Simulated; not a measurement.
```
Lattice dynamics of Mg (Im-3m, 1 atom in the cell)
1.0
    -1.77835    1.77835    1.77835
     1.77835   -1.77835    1.77835
     1.77835    1.77835   -1.77835
Mg
1
Direct
  0.00000 0.00000 0.00000
# method: DFT PBEsol, scalar-relativistic, plane waves, PAW
# program: unnamed code
# settings of one run: cutoff 420 eV, 16×16×16 k-mesh, 4×4×4 q-mesh, Methfessel-Paxton occupations, smearing width 0.15 eV
# cost: 4 runs, 3.3 min in all on 4 threads of AMD EPYC 7R43, shared host (the runs of this entry)
# notes: This is not the structure that Mg takes at ambient pressure and room temperature (hexagonal, No. 194); it is a model or a phase of other conditions. The program’s warnings: eigensolver not converged and vibrations at or below zero. With no gap, or one that is small against the smearing, the frequencies hang on the k mesh and the smearing, most of all near Kohn anomalies. A phonon run warned that its eigensolver left some bands unconverged in a pass. These are harmonic frequencies at zero temperature: anharmonic shifts, linewidths and thermal expansion are left out.
# space group after relaxation (within 0.01 Å): Im-3m
# volume per atom: 22.5 Å³
# electronic character: no gap on this mesh
# lowest mode on the q mesh (acoustic modes at Γ apart): -31.6 cm⁻¹
# highest frequency on the path or at a solved wavevector: 256 cm⁻¹
# imaginary modes on the 4×4×4 q mesh: yes
```

[Logs are printed without paths, hosts, clocks, repeated set-up lines and the standing remarks that a program may print on its own settings, such as how far it seeks lower states.]

[Hosts, paths, dates, database ids (printed as entryN), source tags and the programs' standing remarks are cut or masked in the printed files.]
